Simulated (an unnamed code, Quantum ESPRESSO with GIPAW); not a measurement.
## Solid-state NMR of Ge3N4 by GIPAW

The task is to compute the NMR parameters of Ge3N4 site by site.

Main program and level: Quantum ESPRESSO with GIPAW 8.0dev (patched build); DFT, PBEsol, plane-wave PAW (pslibrary 1.0.0 recipes), scalar-relativistic, GIPAW; a patched development version of the program.

### Step 1. Starting point

Symmetry: Fd-3m, No. 227, cubic system. Conventional cell: a = 8.309 Å, b = 8.309 Å, c = 8.309 Å, α = 90.00°, β = 90.00°, γ = 90.00°. Nearest to Ge lie 4 N at 1.92 Å. Nearest to Ge lie 6 N at 2.01 Å. Nearest to N lie 4 Ge at 1.92 to 2.01 Å. Farther neighbours and most contacts between anions are not listed.

The cell is an entry of the Crystallography Open Database; it need not be the form that is stable at ambient conditions.

A relaxation of the atoms beforehand (Quantum ESPRESSO with GIPAW) moved none by more than 0.003 Å.

### Step 2. Self-consistent run

First the ground state. The response equations take the occupied wavefunctions as exact, so conv_thr is set much tighter than for an energy. No empty states are asked for: the response is solved without them. The mesh has a spacing of 0.22 Å⁻¹ at most. The PAW files were made with ld1.x from the pslibrary 1.0.0 recipes, with GIPAW reconstruction switched on.

Input file run_scf.py:

```python
from ase import Atoms
from ase.calculators.espresso import Espresso, EspressoProfile

atoms = Atoms(
    ['Ge', 'Ge', 'Ge', 'Ge', 'Ge', 'Ge', 'N', 'N', 'N', 'N', 'N', 'N', 'N', 'N'],
    cell=[
        [0.00000000, 4.15455000, 4.15455000],
        [4.15455000, 0.00000000, 4.15455000],
        [4.15455000, 4.15455000, 0.00000000],
    ],
    scaled_positions=[
        [0.75000000, 0.75000000, 0.75000000],
        [0.50000000, 0.50000000, 0.50000000],
        [0.12500000, 0.62500000, 0.12500000],
        [0.12500000, 0.12500000, 0.62500000],
        [0.62500000, 0.12500000, 0.12500000],
        [0.12500000, 0.12500000, 0.12500000],
        [0.36667230, 0.36667230, 0.89998309],
        [0.88332770, 0.35001691, 0.88332770],
        [0.36667230, 0.36667230, 0.36667230],
        [0.35001691, 0.88332770, 0.88332770],
        [0.36667230, 0.89998309, 0.36667230],
        [0.88332770, 0.88332770, 0.35001691],
        [0.89998309, 0.36667230, 0.36667230],
        [0.88332770, 0.88332770, 0.88332770],
    ],
    pbc=True,
)
atoms.calc = Espresso(
    profile=EspressoProfile(command='mpirun -np 4 pw.x -nk 4', pseudo_dir='./'),
    pseudopotentials={
        'Ge': 'Ge.pbesol-dn-kjpaw_psl.1.0.0-gipaw.UPF',
        'N': 'N.pbesol-n-kjpaw_psl.1.0.0-gipaw.UPF',
    },
    input_data={
        'control': {'calculation': 'scf', 'prefix': 'x', 'outdir': './tmp/'},
        'system': {'ecutwfc': 55, 'ecutrho': 340, 'nbnd': 62},
        'electrons': {'conv_thr': 1.0e-10, 'mixing_beta': 0.7, 'electron_maxstep': 100},
    },
    kpts=(6, 6, 6),
    koffset=(0, 0, 0),
)
print('energy', atoms.get_potential_energy(), 'eV')
```

ASE writes espresso.pwi from it and starts pw.x, whose log goes to espresso.pwo.

Command:

```
> python run_scf.py
```

The log of the run:

```text
Warning: card &CELL ignored
Warning: card &FCP ignored
Warning: card &RISM ignored
[...]
as large as its charge; the limit is 4.5
     Functions over the limit replaced by smooth ones with the moment of the charge, as mend_augmentation asks: 2
     This moves results (see INPUT_PW). Waves and levels in the save fit builds from 8.0dev_s219 on
     using ibrav=0 with symmetry is DISCOURAGED, use correct ibrav instead

     bravais-lattice index     =            0
     lattice parameter (alat)  =      11.1029  a.u.
     unit-cell volume          =     967.8289 (a.u.)^3
     number of atoms/cell      =           14
     number of atomic types    =            2
     number of electrons       =       124.00
     number of Kohn-Sham states=           62
     kinetic-energy cutoff     =      55.0000  Ry
     charge density cutoff     =     340.0000  Ry
     scf convergence threshold =      1.0E-10
     mixing beta               =       0.7000
     number of iterations used =            8  plain     mixing
     Exchange-correlation= SLA-PW-PSX-PSC
                           (   1   4  10   8   0   0   0)
[...]
Ge               14.00    72.63000     Ge( 1.00)
     N                 5.00    14.00700     N ( 1.00)

     48 Sym. Ops., with inversion, found (24 have fractional translation)
[...]
number of k points=    16
[...]
Dense  grid:   102659 G-vectors     FFT dimensions: (  72,  72,  72)

     Smooth grid:    53377 G-vectors     FFT dimensions: (  60,  60,  60)

     Check: negative core charge=   -0.000005

     Initial potential from superposition of free atoms

     starting charge     123.9957, renormalised to     124.0000
     Starting wfcs are   86 randomized atomic wfcs

     Self-consistent Calculation

     iteration #  1     ecut=    55.00 Ry     beta= 0.70
     Davidson diagonalization with overlap
     ethr =  1.00E-02,  avg # of iterations =  2.0

     total energy              =   -2096.12876585 Ry
     estimated scf accuracy    <       3.13629705 Ry

     iteration #  2     ecut=    55.00 Ry     beta= 0.70
     Davidson diagonalization with overlap
     ethr =  2.53E-03,  avg # of iterations =  3.1

     total energy              =   -2097.11947416 Ry
     estimated scf accuracy    <       2.59089462 Ry

     iteration #  3     ecut=    55.00 Ry     beta= 0.70
     Davidson diagonalization with overlap
     ethr =  2.09E-03,  avg # of iterations =  2.1

     total energy              =   -2097.54233724 Ry
     estimated scf accuracy    <       0.03124038 Ry

[...]
total energy              =   -2097.56534070 Ry
[...]
iteration # 12     ecut=    55.00 Ry     beta= 0.70
     Davidson diagonalization with overlap
     ethr =  3.32E-12,  avg # of iterations =  3.1

     total energy              =   -2097.56534070 Ry
     estimated scf accuracy    <          2.0E-10 Ry

     iteration # 13     ecut=    55.00 Ry     beta= 0.70
     Davidson diagonalization with overlap
     ethr =  1.64E-13,  avg # of iterations =  2.1

     End of self-consistent calculation
     [one-electron energies left out]

!    total energy              =   -2097.56534070 Ry
     total all-electron energy =    -26042.693648 Ry
     estimated scf accuracy    <          2.3E-11 Ry

     The total energy is the sum of the following terms:
     one-electron contribution =    -691.82097631 Ry
     hartree contribution      =     453.73638619 Ry
     xc contribution           =    -279.41921130 Ry
     ewald contribution        =    -834.87201773 Ry
     one-center paw contrib.   =    -745.18952154 Ry

     convergence has been achieved in  13 iterations
[...]
JOB DONE.
```

It took 91 s on 4 MPI ranks of Arm Neoverse V1, shared host; peak memory 0.94 GiB; 6 min of CPU time.

It converged in 13 cycles to an estimated accuracy of 2e-11 Ry, on 16 irreducible k-points.

### Step 3. Magnetic response

A uniform field breaks periodicity, so gipaw.x applies it as a wave of small q and takes the limit. It solves for the first-order states, builds the induced current and gets the field at each nucleus by Biot–Savart; the PAW spheres add what the smooth waves miss near the nuclei. pawproj makes the reconstruction use the PAW data sets' own projectors.

Input file nmr.in:

```
&inputgipaw
  job = 'nmr'
  prefix = 'x'
  tmp_dir = './tmp/'
  restart_mode = 'from_scratch'
  verbosity = 'low'
  q_gipaw = 0.01
  spline_ps = .true.
  conv_threshold = 1.0d-11
  use_nmr_macroscopic_shape = .false.
  pawproj(1) = .true.
  pawproj(2) = .true.
/
```

Command:

```
> mpirun -np 4 gipaw.x -in nmr.in > nmr.out
```

The log of the run:

```text
[banner, memory and clock lines left out]
[a note of our patched build left out]

     Parallelizing q-star over 1 images

     IMPORTANT: XC functional enforced from input :
     Exchange-correlation= PBESOL
                           (   1   4  10   8   0   0   0)
     Any further DFT definition will be discarded
     Please, verify this is what you really want

     In N.pbesol-n-kjpaw_psl.1.0.0-gipaw.UPF the largest augmentation function (projectors 1 and 4, L = 1) is 9.4 times
     as large as its charge; the limit is 4.5
     Functions over the limit replaced by smooth ones with the moment of the charge, as in the saved run: 2

     Check: negative core charge=   -0.000005
[...]
alpha_pv=     48.6455 eV

     spline_ps is .false., expect some extrapolation errors

     q-space interpolation up to    66.00 Rydberg

     GIPAW job: nmr
     NMR macroscopic correction: no
[...]
Computing the magnetic susceptibility     isolve=0    ethr=  0.1000E-10
     Starting from scratch
     k-point #    1 of    16      pool #  1    cpu time:       1.7
[...]
End of magnetic susceptibility calculation

     f-sum rule (1st term):
           -76.7681         -0.0000         -0.0000
            -0.0000        -76.7681         -0.0000
            -0.0000         -0.0000        -76.7681

     f-sum rule (2nd term):
            -0.8850          0.0000          0.0000
             0.0000         -0.8850          0.0000
             0.0000         -0.0000         -0.8850

     f-sum rule (should be   -77.6338):
           -77.6531         -0.0000         -0.0000
            -0.0000        -77.6531         -0.0000
            -0.0000         -0.0000        -77.6531

[... susceptibilities left out ...]
     Contributions to the NMR chemical shifts: -------------------------------

     Macroscopic shape contribution in ppm:                    0.00
             0.0000          0.0000          0.0000
             0.0000          0.0000          0.0000
             0.0000          0.0000          0.0000

     Core contribution in ppm:

     Atom  1  Ge  pos: (  1.060660  1.060660  1.060660)  core sigma:        2450.56
     Atom  2  Ge  pos: (  0.707107  0.707107  0.707107)  core sigma:        2450.56
     Atom  3  Ge  pos: (  0.530330  0.176777  0.530330)  core sigma:        2450.56
     Atom  4  Ge  pos: (  0.530330  0.530330  0.176777)  core sigma:        2450.56
     Atom  5  Ge  pos: (  0.176777  0.530330  0.530330)  core sigma:        2450.56
     Atom  6  Ge  pos: (  0.176777  0.176777  0.176777)  core sigma:        2450.56
     Atom  7  N   pos: (  0.895661  0.895661  0.518553)  core sigma:         235.22
     Atom  8  N   pos: (  0.872106  1.249214  0.872106)  core sigma:         235.22
     Atom  9  N   pos: (  0.518553  0.518553  0.518553)  core sigma:         235.22
     Atom 10  N   pos: (  1.249214  0.872106  0.872106)  core sigma:         235.22
     Atom 11  N   pos: (  0.895661  0.518553  0.895661)  core sigma:         235.22
     Atom 12  N   pos: (  0.872106  0.872106  1.249214)  core sigma:         235.22
     Atom 13  N   pos: (  0.518553  0.895661  0.895661)  core sigma:         235.22
     Atom 14  N   pos: (  1.249214  1.249214  1.249214)  core sigma:         235.22

     Bare contribution in ppm:

     Atom  1  Ge  pos: (  1.060660  1.060660  1.060660)  bare sigma:          23.05
[...]
Atom  2  Ge  pos: (  0.707107  0.707107  0.707107)  bare sigma:          23.05
[...]
Atom  3  Ge  pos: (  0.530330  0.176777  0.530330)  bare sigma:          26.72
[...]
Atom  4  Ge  pos: (  0.530330  0.530330  0.176777)  bare sigma:          26.72
[...]
Atom  5  Ge  pos: (  0.176777  0.530330  0.530330)  bare sigma:          26.72
[...]
Atom  6  Ge  pos: (  0.176777  0.176777  0.176777)  bare sigma:          26.72
[...]
Atom  7  N   pos: (  0.895661  0.895661  0.518553)  bare sigma:         -45.41
[...]
Atom  8  N   pos: (  0.872106  1.249214  0.872106)  bare sigma:         -45.41
[...]
Atom  9  N   pos: (  0.518553  0.518553  0.518553)  bare sigma:         -45.41
[...]
Atom 10  N   pos: (  1.249214  0.872106  0.872106)  bare sigma:         -45.41
[...]
Atom 11  N   pos: (  0.895661  0.518553  0.895661)  bare sigma:         -45.41
[...]
Atom 12  N   pos: (  0.872106  0.872106  1.249214)  bare sigma:         -45.41
[...]
Atom 13  N   pos: (  0.518553  0.895661  0.895661)  bare sigma:         -45.41
[...]
Atom 14  N   pos: (  1.249214  1.249214  1.249214)  bare sigma:         -45.41
[...]
Diamagnetic contribution in ppm:

     Atom  1  Ge  pos: (  1.060660  1.060660  1.060660)  dia sigma:         282.34
[...]
Atom  2  Ge  pos: (  0.707107  0.707107  0.707107)  dia sigma:         282.34
[...]
Atom  3  Ge  pos: (  0.530330  0.176777  0.530330)  dia sigma:         282.90
[...]
Atom  4  Ge  pos: (  0.530330  0.530330  0.176777)  dia sigma:         282.90
[...]
Atom  7  N   pos: (  0.895661  0.895661  0.518553)  para sigma:        -139.74
[...]
Atom  8  N   pos: (  0.872106  1.249214  0.872106)  para sigma:        -139.74
[...]
Atom  9  N   pos: (  0.518553  0.518553  0.518553)  para sigma:        -139.74
[...]
Atom 10  N   pos: (  1.249214  0.872106  0.872106)  para sigma:        -139.74
[...]
Atom 11  N   pos: (  0.895661  0.518553  0.895661)  para sigma:        -139.74
[...]
Atom 12  N   pos: (  0.872106  0.872106  1.249214)  para sigma:        -139.74
[...]
Atom 13  N   pos: (  0.518553  0.895661  0.895661)  para sigma:        -139.74
[...]
Atom 14  N   pos: (  1.249214  1.249214  1.249214)  para sigma:        -139.74
[...]
Paramagnetic US occ-occ contribution in ppm:

     Atom  1  Ge  pos: (  1.060660  1.060660  1.060660)  para_oo sigma:          -8.69
[...]
Atom  2  Ge  pos: (  0.707107  0.707107  0.707107)  para_oo sigma:          -8.69
[...]
Atom  3  Ge  pos: (  0.530330  0.176777  0.530330)  para_oo sigma:          -5.57
[...]
Atom  4  Ge  pos: (  0.530330  0.530330  0.176777)  para_oo sigma:          -5.57
[...]
Atom  5  Ge  pos: (  0.176777  0.530330  0.530330)  para_oo sigma:          -5.57
[...]
Atom  6  Ge  pos: (  0.176777  0.176777  0.176777)  para_oo sigma:          -5.57
[...]
Atom  7  N   pos: (  0.895661  0.895661  0.518553)  para_oo sigma:          -0.66
[...]
Atom  8  N   pos: (  0.872106  1.249214  0.872106)  para_oo sigma:          -0.66
[...]
Atom  9  N   pos: (  0.518553  0.518553  0.518553)  para_oo sigma:          -0.66
[...]
Atom 10  N   pos: (  1.249214  0.872106  0.872106)  para_oo sigma:          -0.66
[...]
Atom 11  N   pos: (  0.895661  0.518553  0.895661)  para_oo sigma:          -0.66
[...]
Atom 12  N   pos: (  0.872106  0.872106  1.249214)  para_oo sigma:          -0.66
[...]
Atom 13  N   pos: (  0.518553  0.895661  0.895661)  para_oo sigma:          -0.66
[...]
Atom 14  N   pos: (  1.249214  1.249214  1.249214)  para_oo sigma:          -0.66
[...]
Paramagnetic US L_R Q_R contribution in ppm:

     Atom  1  Ge  pos: (  1.060660  1.060660  1.060660)  para_lq sigma:       -1211.03
[...]
Atom  2  Ge  pos: (  0.707107  0.707107  0.707107)  para_lq sigma:       -1211.03
[...]
Atom  3  Ge  pos: (  0.530330  0.176777  0.530330)  para_lq sigma:       -1178.85
[...]
Atom  4  Ge  pos: (  0.530330  0.530330  0.176777)  para_lq sigma:       -1178.85
[...]
Atom  5  Ge  pos: (  0.176777  0.530330  0.530330)  para_lq sigma:       -1178.85
[...]
Atom  6  Ge  pos: (  0.176777  0.176777  0.176777)  para_lq sigma:       -1178.85
[...]
Atom  7  N   pos: (  0.895661  0.895661  0.518553)  para_lq sigma:         -56.39
[...]
Atom  8  N   pos: (  0.872106  1.249214  0.872106)  para_lq sigma:         -56.39
[...]
Atom  9  N   pos: (  0.518553  0.518553  0.518553)  para_lq sigma:         -56.39
[...]
Atom 10  N   pos: (  1.249214  0.872106  0.872106)  para_lq sigma:         -56.39
[...]
Atom 11  N   pos: (  0.895661  0.518553  0.895661)  para_lq sigma:         -56.39
[...]
Atom 12  N   pos: (  0.872106  0.872106  1.249214)  para_lq sigma:         -56.39
[...]
Atom 13  N   pos: (  0.518553  0.895661  0.895661)  para_lq sigma:         -56.39
[...]
Atom 14  N   pos: (  1.249214  1.249214  1.249214)  para_lq sigma:         -56.39
[...]
Total NMR chemical shifts in ppm: ---------------------------------------
     (adopting the Simpson convention for anisotropy and asymmetry)-----------

     Atom  1  Ge  pos: (  1.060660  1.060660  1.060660)  Total sigma:        1310.04
          1310.0403         -0.0000         -0.0000
            -0.0000       1310.0403         -0.0000
            -0.0000         -0.0000       1310.0403

     Ge      1    anisotropy:     -0.00    eta:    0.0000
[...]
Atom  2  Ge  pos: (  0.707107  0.707107  0.707107)  Total sigma:        1310.04
[... its tensor is left out ...]
     Atom  3  Ge  pos: (  0.530330  0.176777  0.530330)  Total sigma:        1580.93
          1580.9316        -25.8255         25.8255
           -25.8255       1580.9316        -25.8255
            25.8255        -25.8255       1580.9316

     Ge      3    anisotropy:     77.48    eta:    0.0000
[...]
Atom  4  Ge  pos: (  0.530330  0.530330  0.176777)  Total sigma:        1580.93
[... its tensor is left out ...]
     Atom  5  Ge  pos: (  0.176777  0.530330  0.530330)  Total sigma:        1580.93
[... its tensor is left out ...]
     Atom  6  Ge  pos: (  0.176777  0.176777  0.176777)  Total sigma:        1580.93
[... its tensor is left out ...]
     Atom  7  N   pos: (  0.895661  0.895661  0.518553)  Total sigma:          -0.68
            -0.6824          2.2534         -2.2534
             2.2534         -0.6824         -2.2534
            -2.2534         -2.2534         -0.6824

     N       7    anisotropy:      6.76    eta:    0.0000
[...]
Atom  8  N   pos: (  0.872106  1.249214  0.872106)  Total sigma:          -0.68
[... its tensor is left out ...]
     Atom  9  N   pos: (  0.518553  0.518553  0.518553)  Total sigma:          -0.68
[... its tensor is left out ...]
     Atom 10  N   pos: (  1.249214  0.872106  0.872106)  Total sigma:          -0.68
[... its tensor is left out ...]
     Atom 11  N   pos: (  0.895661  0.518553  0.895661)  Total sigma:          -0.68
[... its tensor is left out ...]
     Atom 12  N   pos: (  0.872106  0.872106  1.249214)  Total sigma:          -0.68
[... its tensor is left out ...]
     Atom 13  N   pos: (  0.518553  0.895661  0.895661)  Total sigma:          -0.68
[... its tensor is left out ...]
     Atom 14  N   pos: (  1.249214  1.249214  1.249214)  Total sigma:          -0.68
[... its tensor is left out ...]
```

Run time: 30 min. Hardware: 4 MPI ranks; peak memory 0.55 GiB.

The f-sum rule is met to 0.019 of 77.6 (0.02 %). Converged shieldings require that this miss be small, but a small miss does not prove them. This build smooths some augmentation functions of the files as it reads them, which, it says, moves results; by how much was not measured here.

From the symmetric part of each tensor, with principal values σ11 ≤ σ22 ≤ σ33: σ_iso is their mean, the span is σ33 − σ11 and the skew 3(σ_iso − σ22)/span. (gipaw.x prints an anisotropy in another convention.)

```tsv
site	atom no.	atoms in cell	σ_iso (ppm)	span (ppm)	skew
Ge(1)	1	2	1310	0	-
Ge(2)	3	4	1581	77	1.00
N	7	8	-0.7	6.8	1.00
```

The macroscopic shape term is switched off. For a spherical sample the valence susceptibility of this run would add about 9 ppm to every site, a rough estimate, since the susceptibility converges slowly and lacks part of the PAW terms. Differences within the crystal don't depend on it, but shieldings of different compounds can't be compared to better than a few ppm without it.

Ge(1) sits on cubic site symmetry, where the tensor must be isotropic. An axis of order three or more runs through Ge(2) and N, so two principal values coincide and the skew is ±1. In this run the largest span is that of Ge(2) (site symmetry -3m), with principal values 1555, 1555 and 1633 ppm.

(Continued in part 2 of 2.)

[Banner, clock, file and message-heading lines were taken out of the pw.x and gipaw.x logs.]

[Logs are printed without paths, hosts, clocks, repeated set-up lines and the standing remarks that a program may print on its own settings, such as how far it seeks lower states.]

[Hosts, paths, dates, database ids (printed as entryN), source tags and the programs' standing remarks are cut or masked in the printed files.]

[Where no reference line passes its bar on scatter, no shift is given, so a measured shift of this compound may stand uncompared.]
